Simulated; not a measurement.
## V_Sn (0) in a 72-atom cell of SnO2 (P4_2/mnm)

How does the lattice of SnO2 (P4_2/mnm) respond to V_Sn at charge 0, and which states lie at the filling edge? The model is a cell of 72 host atoms with 1 Sn taken out.

Main program and level: unnamed code; plane-wave PAW DFT, r2SCAN; relaxation and single points of a defect supercell.

## Step 1: Set-up

The cell holds 71 atoms: 23 Sn and 48 O. Its edges and angles: a = 9.516 Å, b = 9.516 Å, c = 9.602 Å, α = 90.0°, β = 90.0°, γ = 90.0°. It derives from SnO2 (space group P4_2/mnm). Nearest the centre at fractional (0.500, 0.500, 0.667): O70 at 2.06 Å, O18 at 2.06 Å, O45 at 2.07 Å, O28 at 2.07 Å, O51 at 2.07 Å, O34 at 2.07 Å, Sn62 at 3.20 Å, Sn56 at 3.20 Å.

Screening for the image-charge correction: ε∞ = (4.60, 4.60, 4.91), ε0 = (13.48, 13.48, 10.42), from a response run on this crystal (DFPT, PBEsol) at that run's own cell.

The cell's shortest repeat is 9.5 Å.

Spin is on, and the cell's moment is fixed at 2 μB.

## Step 2: Relaxation, r2SCAN

Random displacements of about 0.05 Å break the site symmetry at the start, so that the relaxation can reach a distorted minimum if there is one. Forces are taken at one point at (¼, ¼, ¼). The moment is locked at 2 μB to get this spin state; other moments, where tried, are runs of their own.

File q0_M2.relax/input.yaml:

```yaml
crystal:
  lattice:
    - [9.51550307, 0.0, 0.0]
    - [0.0, 9.51550307, 0.0]
    - [0.0, 0.0, 9.60204439]
  atoms:
    - { symbol: Sn, position: [0.25, 0.25, 0.16666667] }
    - { symbol: Sn, position: [0.0, 0.0, 0.0] }
    - { symbol: O, position: [0.09702862, 0.40297138, 0.16666667] }
    - { symbol: O, position: [0.40297138, 0.09702862, 0.16666667] }
    - { symbol: O, position: [0.15297138, 0.15297138, 0.0] }
    - { symbol: O, position: [0.34702862, 0.34702862, 0.0] }
    - { symbol: Sn, position: [0.25, 0.25, 0.5] }
    - { symbol: Sn, position: [0.0, 0.0, 0.33333333] }
    - { symbol: O, position: [0.09702862, 0.40297138, 0.5] }
    - { symbol: O, position: [0.40297138, 0.09702862, 0.5] }
    - { symbol: O, position: [0.15297138, 0.15297138, 0.33333333] }
    - { symbol: O, position: [0.34702862, 0.34702862, 0.33333333] }
    - { symbol: Sn, position: [0.25, 0.25, 0.83333333] }
    - { symbol: Sn, position: [0.0, 0.0, 0.66666667] }
    - { symbol: O, position: [0.09702862, 0.40297138, 0.83333333] }
    - { symbol: O, position: [0.40297138, 0.09702862, 0.83333333] }
    - { symbol: O, position: [0.15297138, 0.15297138, 0.66666667] }
    - { symbol: O, position: [0.34702862, 0.34702862, 0.66666667] }
    - { symbol: Sn, position: [0.25, 0.75, 0.16666667] }
    - { symbol: Sn, position: [0.0, 0.5, 0.0] }
    - { symbol: O, position: [0.09702862, 0.90297138, 0.16666667] }
    - { symbol: O, position: [0.40297138, 0.59702862, 0.16666667] }
    - { symbol: O, position: [0.15297138, 0.65297138, 0.0] }
    - { symbol: O, position: [0.34702862, 0.84702862, 0.0] }
    - { symbol: Sn, position: [0.25, 0.75, 0.5] }
    - { symbol: Sn, position: [0.0, 0.5, 0.33333333] }
    - { symbol: O, position: [0.09702862, 0.90297138, 0.5] }
    - { symbol: O, position: [0.40297138, 0.59702862, 0.5] }
    - { symbol: O, position: [0.15297138, 0.65297138, 0.33333333] }
    - { symbol: O, position: [0.34702862, 0.84702862, 0.33333333] }
    - { symbol: Sn, position: [0.25, 0.75, 0.83333333] }
    - { symbol: Sn, position: [0.0, 0.5, 0.66666667] }
    - { symbol: O, position: [0.09702862, 0.90297138, 0.83333333] }
    - { symbol: O, position: [0.40297138, 0.59702862, 0.83333333] }
    - { symbol: O, position: [0.15297138, 0.65297138, 0.66666667] }
    - { symbol: O, position: [0.34702862, 0.84702862, 0.66666667] }
    - { symbol: Sn, position: [0.75, 0.25, 0.16666667] }
    - { symbol: Sn, position: [0.5, 0.0, 0.0] }
    - { symbol: O, position: [0.59702862, 0.40297138, 0.16666667] }
    - { symbol: O, position: [0.90297138, 0.09702862, 0.16666667] }
    - { symbol: O, position: [0.65297138, 0.15297138, 0.0] }
    - { symbol: O, position: [0.84702862, 0.34702862, 0.0] }
    - { symbol: Sn, position: [0.75, 0.25, 0.5] }
    - { symbol: Sn, position: [0.5, 0.0, 0.33333333] }
    - { symbol: O, position: [0.59702862, 0.40297138, 0.5] }
    - { symbol: O, position: [0.90297138, 0.09702862, 0.5] }
    - { symbol: O, position: [0.65297138, 0.15297138, 0.33333333] }
    - { symbol: O, position: [0.84702862, 0.34702862, 0.33333333] }
    - { symbol: Sn, position: [0.75, 0.25, 0.83333333] }
    - { symbol: Sn, position: [0.5, 0.0, 0.66666667] }
    - { symbol: O, position: [0.59702862, 0.40297138, 0.83333333] }
    - { symbol: O, position: [0.90297138, 0.09702862, 0.83333333] }
    - { symbol: O, position: [0.65297138, 0.15297138, 0.66666667] }
    - { symbol: O, position: [0.84702862, 0.34702862, 0.66666667] }
    - { symbol: Sn, position: [0.75, 0.75, 0.16666667] }
    - { symbol: Sn, position: [0.5, 0.5, 0.0] }
    - { symbol: O, position: [0.59702862, 0.90297138, 0.16666667] }
    - { symbol: O, position: [0.90297138, 0.59702862, 0.16666667] }
    - { symbol: O, position: [0.65297138, 0.65297138, 0.0] }
    - { symbol: O, position: [0.84702862, 0.84702862, 0.0] }
    - { symbol: Sn, position: [0.75, 0.75, 0.5] }
    - { symbol: Sn, position: [0.5, 0.5, 0.33333333] }
    - { symbol: O, position: [0.59702862, 0.90297138, 0.5] }
    - { symbol: O, position: [0.90297138, 0.59702862, 0.5] }
    - { symbol: O, position: [0.65297138, 0.65297138, 0.33333333] }
    - { symbol: O, position: [0.84702862, 0.84702862, 0.33333333] }
    - { symbol: Sn, position: [0.75, 0.75, 0.83333333] }
    - { symbol: O, position: [0.59702862, 0.90297138, 0.83333333] }
    - { symbol: O, position: [0.90297138, 0.59702862, 0.83333333] }
    - { symbol: O, position: [0.65297138, 0.65297138, 0.66666667] }
    - { symbol: O, position: [0.84702862, 0.84702862, 0.66666667] }
  host:
    repeats: [2, 2, 3]
    atoms:
      - { symbol: Sn, position: [0.5, 0.5, 0.5] }
      - { symbol: Sn, position: [0.0, 0.0, 0.0] }
      - { symbol: O, position: [0.19405723, 0.80594277, 0.5] }
      - { symbol: O, position: [0.80594277, 0.19405723, 0.5] }
      - { symbol: O, position: [0.30594277, 0.30594277, 0.0] }
      - { symbol: O, position: [0.69405723, 0.69405723, 0.0] }
basis:
  ecutwfc: 500
  xc_grid: 2
hamiltonian:
  xc: r2scan
  pseudopotentials: { kind: paw, paw: { folder: soft_1 } }
kpoints:
  mp_grid: { grid: [1, 1, 1], shift: [0.25, 0.25, 0.25] }
magnetization:
  spin_polarized: true
  initial_magnetization: 2
  spin_locking: { lock_magnetization: hard }
scf:
  occupations: { method: fixed }
  max_iter: 80
output:
  forces: true
  charged_corrections:
    epsilon: [4.6, 4.6, 4.91]
    static_epsilon: [13.48, 13.48, 10.42]
    defect_position: [0.5, 0.5, 0.666667]
relax:
  f_tol: 0.02
  max_steps: 80
  random_displacement: { amplitude: 0.05, seed: 7231 }
checkpoint:
  write: "../q0_M2.relax.run"
  compress: false
  write_wavefunctions: true
  write_every: 100000
```

The run is started by

```bash
> dft run input.yaml --threads 8 --pin off --max-ram 15073MiB --backend cpu --events-out ev --progress --plain --runs-dir out
```

Numbers of over 12 decimals in the logs are rounded to 6 here.

What it wrote:

```text
[... repeated set-up lines and file paths are left out, and long positions are rounded to six places ...]
Warning: This run holds its total moment fixed (magnetization.spin_locking.lock_magnetization: hard) and mixes its density by anderson or broyden (scf.mixing.algorithm, typed or taken by auto). [...]
Engine: dft, aarch64-unknown-linux-gnu
Pseudopotentials: kind: paw
Pseudopotential: Sn, paw, valence charge 14, recommended cutoff 500 eV (meta_gga), soft_1/Sn.paw
Pseudopotential: O, paw, valence charge 6, recommended cutoff 500 eV (meta_gga), soft_1/O.paw
Functional definition: r2SCAN
  parameter k0 = 0.174
  parameter k1 = 0.065
  parameter a1 = 4.9479
  exchange = r2scan_x(k0 = k0, k1 = k1, a1 = a1)
  correlation = r2scan_c
Crystal: 71 atoms, lattice volume = 869.415 Å³
Basis set: ecut = 500 eV, 22119 PW (Γ), exchange–correlation on 144×144×144 points (8 copies of the dense FFT grid, shifted against one another)
Bands: 377, of which v1, the nominal top of the filled ones, is band 305 counted from 1 (304 counted from 0)
Symmetry: 1 space group operations
k-points: 1
Non-local potential: Sn, projectors of the file, l = 0: 2, l = 1: 2, l = 2: 2, l = 3: 1
Non-local potential: O, projectors of the file, l = 0: 2, l = 1: 2, l = 2: 1
PAW form: soft (Blöchl's): semilocal exchange-correlation on the pseudo side does not see the compensation charge
PAW frozen core: Sn, regenerated for the run's functional (the file was generated under x = pbe(κ = 0.804, μ = 0.219515), c = pbe(β = 0.066725))
PAW frozen core: O, regenerated for the run's functional (the file was generated under x = pbe(κ = 0.804, μ = 0.219515), c = pbe(β = 0.066725))
PAW one-centre angular grid: Sn, 590 points (default); XC on 160 Gauss nodes
PAW one-centre angular grid: O, 302 points (default); XC on 160 Gauss nodes
Initial density: superposition of atomic densities (chi_scale 0.1, normalization cell, long waves kept (reshape's long-wave potential 0.48 eV rms))
Starting moments: Σ|m| = 2 μB on 71 of 71 sites
Initial wavefunctions: pseudopotential atomic-orbital guess
Functional: x = r2scan, c = r2scan; τ floored in thin density (d = 2e-4 eV/Å³)
SCF iter   1: F=—  HF=-166179.977343 eV  |F-HF|=—  |Δ(HF+E_count)|=         —  Δρ=4.72e-2 (↑4.10e-2 ↓4.72e-2)  dr2=5.95e1  dr2_τ=1.57e0  dr2_m=6.60e-1  M=2.000 μB ∫|m|=2.165 μB  β_m=1.20  ethr=3.10e-3  ⟨swp⟩=4.0  Hψ=2426  notcnv=0  defer=138
preconditioner: auto → Resta (q_TF=auto, 2.572 Å⁻¹)  ε∞=3.2  [insulator: Δε(μ)=0.100 eV  Ē_g=20.760 eV  n_scr=250 (ndim 8)  ℏωp=31.1 eV  f_vac=0.005  ε∞_Penn≈3.2]
spin=Collinear: Resta preconditioning applied to the charge; magnetization (m = ρ↑ − ρ↓) channel mixes plain (no charge-response kernel on spin).
SCF iter   2: F=—  HF=-166175.804563 eV  |F-HF|=—  |Δ(HF+E_count)|=    4.17e0  Δρ=3.62e-2 (↑2.84e-2 ↓3.62e-2)  dr2=3.40e1  dr2_τ=4.12e-1  dr2_m=5.76e-1  M=2.000 μB ∫|m|=2.406 μB  β_m=1.20  ethr=3.10e-3  ⟨swp⟩=2.5  Hψ=1312  notcnv=0  defer=138  κ⁻¹=1.0e0(r=1)
SCF iter   3: F=—  HF=-166176.315982 eV  |F-HF|=—  |Δ(HF+E_count)|=   5.11e-1  Δρ=3.67e-2 (↑2.76e-2 ↓3.67e-2)  dr2=3.99e1  dr2_τ=4.91e-1  dr2_m=7.67e-1  M=2.000 μB ∫|m|=2.360 μB  β_m=1.20  ethr=3.10e-3  ⟨swp⟩=2.0  Hψ=976  notcnv=0  defer=139  κ⁻¹=2.7e-1(r=2)
SCF iter   4: F=—  HF=-166176.749659 eV  |F-HF|=—  |Δ(HF+E_count)|=   4.34e-1  Δρ=3.43e-2 (↑2.49e-2 ↓3.43e-2)  dr2=3.49e1  dr2_τ=5.20e-1  dr2_m=5.74e-1  M=2.000 μB ∫|m|=2.338 μB  β_m=1.20  ethr=3.10e-3  ⟨swp⟩=2.0  Hψ=715  notcnv=0  defer=139  κ⁻¹=1.3e-1(r=3)
SCF iter   5: F=—  HF=-166176.294220 eV  |F-HF|=—  |Δ(HF+E_count)|=   4.55e-1  Δρ=2.52e-2 (↑1.64e-2 ↓2.52e-2)  dr2=1.47e1  dr2_τ=1.69e-1  dr2_m=6.10e-1  M=2.000 μB ∫|m|=2.939 μB  β_m=1.20  ethr=3.10e-3  ⟨swp⟩=2.0  Hψ=662  notcnv=0  defer=139  κ⁻¹=7.5e-2(r=4)
SCF iter   6: F=—  HF=-166175.918964 eV  |F-HF|=—  |Δ(HF+E_count)|=   3.75e-1  Δρ=2.11e-2 (↑1.41e-2 ↓2.11e-2)  dr2=9.44e0  dr2_τ=9.78e-2  dr2_m=4.89e-1  M=2.000 μB ∫|m|=3.157 μB  β_m=1.20  ethr=2.40e-3  ⟨swp⟩=1.5  Hψ=817  notcnv=0  defer=134  κ⁻¹=3.2e-3(r=5)
SCF iter   7: F=—  HF=-166175.899895 eV  |F-HF|=—  |Δ(HF+E_count)|=   1.91e-2  Δρ=1.48e-2 (↑1.05e-2 ↓1.48e-2)  dr2=4.54e0  dr2_τ=6.92e-2  dr2_m=2.25e-1  M=2.000 μB ∫|m|=3.520 μB  β_m=1.20  ethr=1.55e-3  ⟨swp⟩=2.0  Hψ=772  notcnv=0  defer=140  κ⁻¹=2.7e-3(r=6)
SCF iter   8: F=—  HF=-166176.072026 eV  |F-HF|=—  |Δ(HF+E_count)|=   1.72e-1  Δρ=2.13e-2 (↑1.05e-2 ↓2.13e-2)  dr2=6.24e0  dr2_τ=1.23e-1  dr2_m=1.08e0  M=2.000 μB ∫|m|=4.204 μB  β_m=1.20  ethr=7.44e-4  ⟨swp⟩=3.0  Hψ=1151  notcnv=0  defer=140  κ⁻¹=2.7e-3(r=7)
SCF iter   9: F=—  HF=-166176.415046 eV  |F-HF|=—  |Δ(HF+E_count)|=   3.43e-1  Δρ=1.70e-2 (↑1.29e-2 ↓1.70e-2)  dr2=5.99e0  dr2_τ=9.69e-2  dr2_m=7.53e-1  M=2.000 μB ∫|m|=4.242 μB  β_m=1.20  ethr=7.44e-4  ⟨swp⟩=2.0  Hψ=911  notcnv=0  defer=140  κ⁻¹=1.6e-3(r=8)
SCF iter  10: F=—  HF=-166176.577975 eV  |F-HF|=—  |Δ(HF+E_count)|=   1.63e-1  Δρ=1.37e-2 (↑1.25e-2 ↓1.37e-2)  dr2=5.42e0  dr2_τ=6.87e-2  dr2_m=4.28e-1  M=2.000 μB ∫|m|=4.238 μB  β_m=1.20  ethr=7.44e-4  ⟨swp⟩=2.0  Hψ=1007  notcnv=0  defer=138  κ⁻¹=1.3e-3(r=8)
[...]
relax step  11: F+E_penalty+E_count = -166178.71585521 eV  Δ(F+E_penalty+E_count) = -1.281e-2 eV  max|allowed force component| = 8.885e-2 eV/Å  Δτ_max = 0.0977 Å  (12 SCF iters, dr2 threshold 9.57e-6 eV, accepted)
relax step  12: F+E_penalty+E_count = -166178.72178050 eV  Δ(F+E_penalty+E_count) = -5.925e-3 eV  max|allowed force component| = 7.197e-2 eV/Å  Δτ_max = 0.0241 Å  (11 SCF iters, dr2 threshold 4.57e-6 eV, accepted)
relax step  13: F+E_penalty+E_count = -166178.72582670 eV  Δ(F+E_penalty+E_count) = -4.046e-3 eV  max|allowed force component| = 2.350e-2 eV/Å  Δτ_max = 0.0439 Å  (12 SCF iters, dr2 threshold 3.00e-6 eV, accepted)
[...]
relax step  14: F+E_penalty+E_count = -166178.72614224 eV  Δ(F+E_penalty+E_count) = -3.155e-4 eV  max|allowed force component| = 1.358e-2 eV/Å  Δτ_max = 0.0049 Å  (12 SCF iters, accepted)
NSCF: frozen V_eff on 1 k-points
the band table was solved once a step of the walk had ended and its energy, with any forces and stress, was formed, with the checks that follow a solve (3310 applications of the Hamiltonian). They found nothing against the state; [...]
iter 1 solved again at ethr=7.84e-12 eV; its pass at ethr=3.10e-3 eV (dr2=4.78e-8 eV) is discarded
SCF iter   1: F=—  HF=-166178.726142 eV  |F-HF|=—  |Δ(HF+E_count)|=         —  Δρ=1.58e-6 (↑1.57e-6 ↓1.58e-6)  dr2=4.81e-8  dr2_τ=8.90e-10  dr2_m=7.07e-10  M=2.000 μB ∫|m|=4.367 μB  β_m=1.20  ethr=7.84e-12  ⟨swp⟩=1.0  Hψ=2096  notcnv=0
SCF iter   2: F=-166178.726142 eV  HF=-166178.726142 eV  |F-HF|=1.31e-8  |Δ(HF+E_count)|=   1.12e-8  Δρ=1.18e-6 (↑1.09e-6 ↓1.18e-6)  dr2=2.61e-8  dr2_τ=3.92e-10  dr2_m=1.83e-10  M=2.000 μB ∫|m|=4.367 μB  ethr=7.84e-12  ⟨swp⟩=2.5  Hψ=1382  notcnv=0
SCF 15 converged in 2 iterations: F = -166178.726142 eV  dr2 = 2.61e-8
NSCF: frozen V_eff on 1 k-points
the band table was solved once a step of the walk had ended and its energy, with any forces and stress, was formed, with the checks that follow a solve (2423 applications of the Hamiltonian). They found nothing against the state; [...]
SCF converged after 2 iterations
Stability not checked: this state was not tested for a lower state beside it, because the mixer in use, unlike msr1, does not test its closes by its own steps (another_mixer; see scf.mixing.algorithm and scf.lower_state_search)
Magnetization: 2.0000 μB (306.0000 up, 304.0000 down)
Absolute magnetization: 4.3780 μB (∫|ρ↑−ρ↓|, with the PAW one-centre terms)
Spin contamination: 1.0248 ħ² per cell (⟨S²⟩ above its minimum at these occupations)
Per-site moments (μB) at R_I (Å): [(-1.4519743047251433e-5, 0.850136), (-3.253548198579631e-5, 0.847087), (0.00039689, 0.851840), [... 68 left out ...]
Free energy (F): -166178.726142 eV
Harris-Foulkes:  -166178.726142 eV  (|F-HF|=1.31e-8)
Internal energy: -166178.726142 eV  (E = F + TS)
E sigma→0 (E₀):  -166178.726142 eV
Fermi energy:    8.623863 (↑ 8.480651, ↓ 8.623863) eV
--- Per-component energies (eV) ---
  E_band       = -2137.641573
  E_kinetic    = 12065.669988
  E_local      = -39114.874134  (includes V_loc(G=0)·N_el)
  E_nonlocal   = 5833.375595
  E_hartree    = 17734.196088
  E_xc         = -6032.460910
  E_vxc        = -6816.412661  (∫ρ·V_xc dr)
  E_paw        = -109118.052777  (= ΣΔE_a)
  E_vpaw       = -10002.562165  (= ΣTr[D̂ρ^β])
  E_aug_tail   = 0.014814  (compensation charges beyond the density's cutoff)
  E_vtau       = 428.757150  (kinetic-family band-sum trace: ∫τ·v_τ [+ j·A + Jᵃ·Aᵃ] dr)
  E_ewald      = -47561.974019
  E_core_change = 15.379213  (= ΣΔE_core)
  E_smearing   = -0.000000  (= −TS)
  E_closure    = -0.000000  (closes the sum)
  Σ components = -166178.726142   (vs F -166178.726142, Δ=0.00e0)
--- Forces (eV/Å), atoms counted from 1 ---
  atom   1  Sn     0.00604709    -0.00290172     0.00032527
  atom   2  Sn     0.00003790     0.00451702     0.00192777
  [... 15 atoms left out ...]
  atom  18  O      0.00747845     0.00264274    -0.00116973
  [... 9 atoms left out ...]
  atom  28  O     -0.00238229     0.00128500    -0.00046783
  [... 5 atoms left out ...]
  atom  34  O     -0.00134879     0.00247921    -0.00117682
  atom  35  O      0.00056619     0.00340804    -0.00134129
  [... 9 atoms left out ...]
  atom  45  O     -0.00055308    -0.00210647     0.00332838
  [... 5 atoms left out ...]
  atom  51  O      0.00280436     0.00219844    -0.00284045
  [... 1 atom left out ...]
  atom  53  O      0.00030820     0.00012405     0.00247070
  [... 2 atoms left out ...]
  atom  56  Sn    -0.01008273    -0.00102348    -0.00221837
  [... 5 atoms left out ...]
  atom  62  Sn    -0.00177003     0.00471088     0.00124421
  [... 7 atoms left out ...]
  atom  70  O     -0.00301909    -0.00488837    -0.00798328
  [... 1 atom left out ...]
  max |Σ_I F_I| component: 2.25e-3 eV/Å
--- Band table (eV) ---
  k-point 0 ↑: bands = ["-13.2774", "-13.2324", "-13.2239", "-13.2004", [... 369 left out ...] "20.3837", "20.4133", "20.4936", "20.5335"]
  k-point 0 ↓: bands = ["-13.2664", "-13.2230", "-13.2040", "-13.1994", [... 369 left out ...] "20.4011", "20.4332", "20.5002", "20.5500"]
--- Relaxed structure (14 steps of the walk, 12 accepted, 0 SCFs on fresh bases) ---
  F+E_penalty+E_count = -166178.72614224 eV   max|allowed force component| = 1.358e-2 eV/Å
  atoms:
    - { symbol: Sn, position: [0.250200, 0.250416, 0.164837] }
    - { symbol: Sn, position: [0.004959, -2.8488523918163267e-5, 0.000198] }
    [... 15 atoms left out ...]
    - { symbol: O, position: [0.349850, 0.343744, 0.660249] }
    [... 9 atoms left out ...]
    - { symbol: O, position: [0.408109, 0.609471, 0.491090] }
    [... 5 atoms left out ...]
    - { symbol: O, position: [0.403673, 0.602287, 0.837457] }
    - { symbol: O, position: [0.149226, 0.652572, 0.665866] }
    [... 9 atoms left out ...]
    - { symbol: O, position: [0.611638, 0.406481, 0.489402] }
    [... 5 atoms left out ...]
    - { symbol: O, position: [0.623183, 0.411046, 0.850616] }
    [... 1 atom left out ...]
    - { symbol: O, position: [0.649991, 0.152661, 0.666017] }
    [... 2 atoms left out ...]
    - { symbol: Sn, position: [0.493653, 0.508595, -0.004756] }
    [... 5 atoms left out ...]
    - { symbol: Sn, position: [0.498635, 0.499484, 0.330017] }
    [... 7 atoms left out ...]
    - { symbol: O, position: [0.655907, 0.646963, 0.668888] }
    [... 1 atom left out ...]
```

The job ended after 11 min (8 threads of Arm Neoverse V2, shared host; peak memory 4.9 GiB; 87 min of CPU time).

Step by step:

| step | energy less that of the first step (eV) | largest force component (eV/Å) |
| --- | --- | --- |
| 1 | 0.0000 | 2.5875 |
| 2 | -1.6671 | 0.7037 |
| 3 | -1.7922 | 0.4673 |
| 4 | -1.7890 | 0.9011 |
| 5 | -1.9279 | 0.1512 |
| 6 | -1.9420 | 0.1925 |
| 7 | -1.9530 | 0.1536 |
| 8 | -1.9713 | 0.1287 |
| 9 | -1.9031 | 0.6551 |
| 10 | -1.9974 | 0.1168 |
| 11 | -2.0102 | 0.0888 |
| 12 | -2.0161 | 0.0720 |
| 13 | -2.0201 | 0.0235 |
| 14 | -2.0205 | 0.0136 |

Relaxation steps 4, 9 were tried and not accepted.

The atoms that moved most (Å, from the sites as typed, ahead of the random displacement, the mean shift of all atoms taken out):

| atom | dx | dy | dz | length |
| --- | --- | --- | --- | --- |
| O51 | 0.248 | 0.079 | 0.168 | 0.310 |
| O45 | 0.138 | 0.035 | -0.099 | 0.174 |
| O28 | 0.048 | 0.120 | -0.083 | 0.154 |
| Sn56 | -0.061 | 0.084 | -0.043 | 0.112 |
| Sn49 | 0.039 | -0.089 | -0.016 | 0.098 |
| Sn13 | 0.046 | 0.060 | -0.046 | 0.089 |
| Sn43 | 0.031 | -0.073 | 0.008 | 0.079 |
| O54 | 0.036 | -0.069 | -0.004 | 0.078 |

The largest force component ends at 0.0136 eV/Å, within the tolerance of 0.02 eV/Å. The energy fell by 2.02 eV, counted from the randomly displaced start.

Neighbours of the ideal centre at the end:

| atom | distance (Å) |
| --- | --- |
| O70 | 2.039 |
| O18 | 2.063 |
| O34 | 2.116 |
| O28 | 2.166 |
| O45 | 2.195 |
| O51 | 2.283 |
| Sn56 | 3.157 |
| Sn62 | 3.233 |

(Continued in part 2 of 2.)

[Logs are printed without paths, hosts, clocks, repeated set-up lines and the standing remarks that a program may print on its own settings, such as how far it seeks lower states.]

[Hosts, paths, dates, database ids (printed as entryN), source tags and the programs' standing remarks are cut or masked in the printed files.]

[A defect's name tells the site on which it was built; relaxed atoms can leave that site.]

[For some hosts the program warned that the k-mesh of the response run may be too coarse for force constants and the static dielectric constant; such warnings are not shown here.]
